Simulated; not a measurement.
Entries from a set of simulations; values are calculated unless marked as measured.

## NaBi (P4/mmm): from the cell to its phonons

It takes space group P4/mmm (No. 123, tetragonal). Conventional cell: a = 3.378 Å, b = 3.378 Å, c = 4.871 Å, α = 90.00°, β = 90.00°, γ = 90.00°. Nearest to Na lie 4 Na at 3.38 Å and 8 Bi at 3.41 Å. Bi has 4 Bi at 3.38 Å and 8 Na at 3.41 Å nearest. Farther neighbours are not listed.

| Property | Result |
| --- | --- |
| method | DFT PBEsol, scalar-relativistic, plane waves, PAW; PAW set soft_1 |
| program | unnamed code |
| settings of one run | cutoff 420 eV, 16×16×10 k-mesh, 4×4×2 q-mesh, Methfessel-Paxton occupations, smearing width 0.2 eV, PAW set soft 1 |
| cost | 4 runs, 12 min in all on 4 threads of Arm Neoverse V2, shared host (the runs of this entry) |
| notes | The program’s warnings: eigensolver not converged and vibrations at or below zero. With no gap, or one that is small against the smearing, the frequencies hang on the k mesh and the smearing, most of all near Kohn anomalies. Spin-orbit coupling is left out, which can matter for the heavy elements here. The PAW files were made for PBE and serve the other functionals too. A phonon run warned that its eigensolver left some bands unconverged in a pass. These are harmonic frequencies at zero temperature: anharmonic shifts, linewidths and thermal expansion are left out. |
| space group after relaxation (within 0.01 Å) | P4/mmm |
| volume per atom | 27.8 Å³ |
| electronic character | no gap on this mesh |
| highest optical mode at the zone centre (no LO-TO term) | 162 cm⁻¹ |
| lowest optical zone-centre mode | 102 cm⁻¹ |
| lowest mode on the q mesh (acoustic modes at Γ apart) | -13.1 cm⁻¹ |
| highest frequency on the path or at a solved wavevector | 172 cm⁻¹ |
| imaginary modes on the 4×4×2 q mesh | yes |

Modes are clearly imaginary (beyond 10i cm⁻¹) at 1 of the 12 irreducible wavevectors, most at q = (0.25, -0.5, -0.5) (13.1i cm⁻¹), so this structure is not a minimum of the energy. The optical modes at Γ span 102 to 162 cm⁻¹.

[Hosts, paths, dates, database ids (printed as entryN), source tags and the programs' standing remarks are cut or masked in the printed files.]
